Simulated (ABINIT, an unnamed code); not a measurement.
An input for ABINIT 10.8.3.22 (patched build) (CsH (Pm-3m)):

```
acell 3*1.0 Angstrom
rprim 
  3.818408540000 0.000000000000 0.000000000000
  0.000000000000 3.818408540000 0.000000000000
  0.000000000000 0.000000000000 3.818408540000
ntypat 2
znucl 55 1
natom 2
typat 1 2
xred 
  0.000000000000 0.000000000000 0.000000000000
  0.500000000000 0.500000000000 0.500000000000
pp_dirpath "pseudos"
pseudos "Cs.upf, H.upf"
ecut 31
ngkpt 4 4 4
nshiftk 1
shiftk 0 0 0
kptopt 1
chksymbreak 0
istwfk *1
occopt 1
irdwfk 1
optdriver 3
nband 95
ecuteps 6.5
inclvkb 2
awtr 1
symchi 1
indata_prefix "in"
outdata_prefix "out"
tmpdata_prefix "tmp"
```

```sh
abinit run.abi > log
```

**Question.** Estimate wall time and host memory on 1 MPI rank of Arm Neoverse V1, shared host.

It took 58 s; on shared hardware allow 29 s to 1.9 min. Peak host memory was 0.41 GiB.

[Paths, hosts, dates, memory and timing lines, banners, echoed tables and standing remarks are left out of the program output.]

[Logs are printed without paths, hosts, clocks, repeated set-up lines and the standing remarks that a program may print on its own settings, such as how far it seeks lower states.]

[Runs of the session that timed out or met a known fault of the program may be left out.]

[Hosts, paths, dates, database ids (printed as entryN), source tags and the programs' standing remarks are cut or masked in the printed files.]

[G0W0 gaps are taken among the corrected bands and points alone; a level outside them can change the order at an edge.]

[Where the unnamed code stands beside ABINIT at settings called matched, ABINIT's density can come from a denser mesh and the files from another edition; pairs whose starting gaps differed by over 0.03 eV were left out, so agreement reads better than it is.]
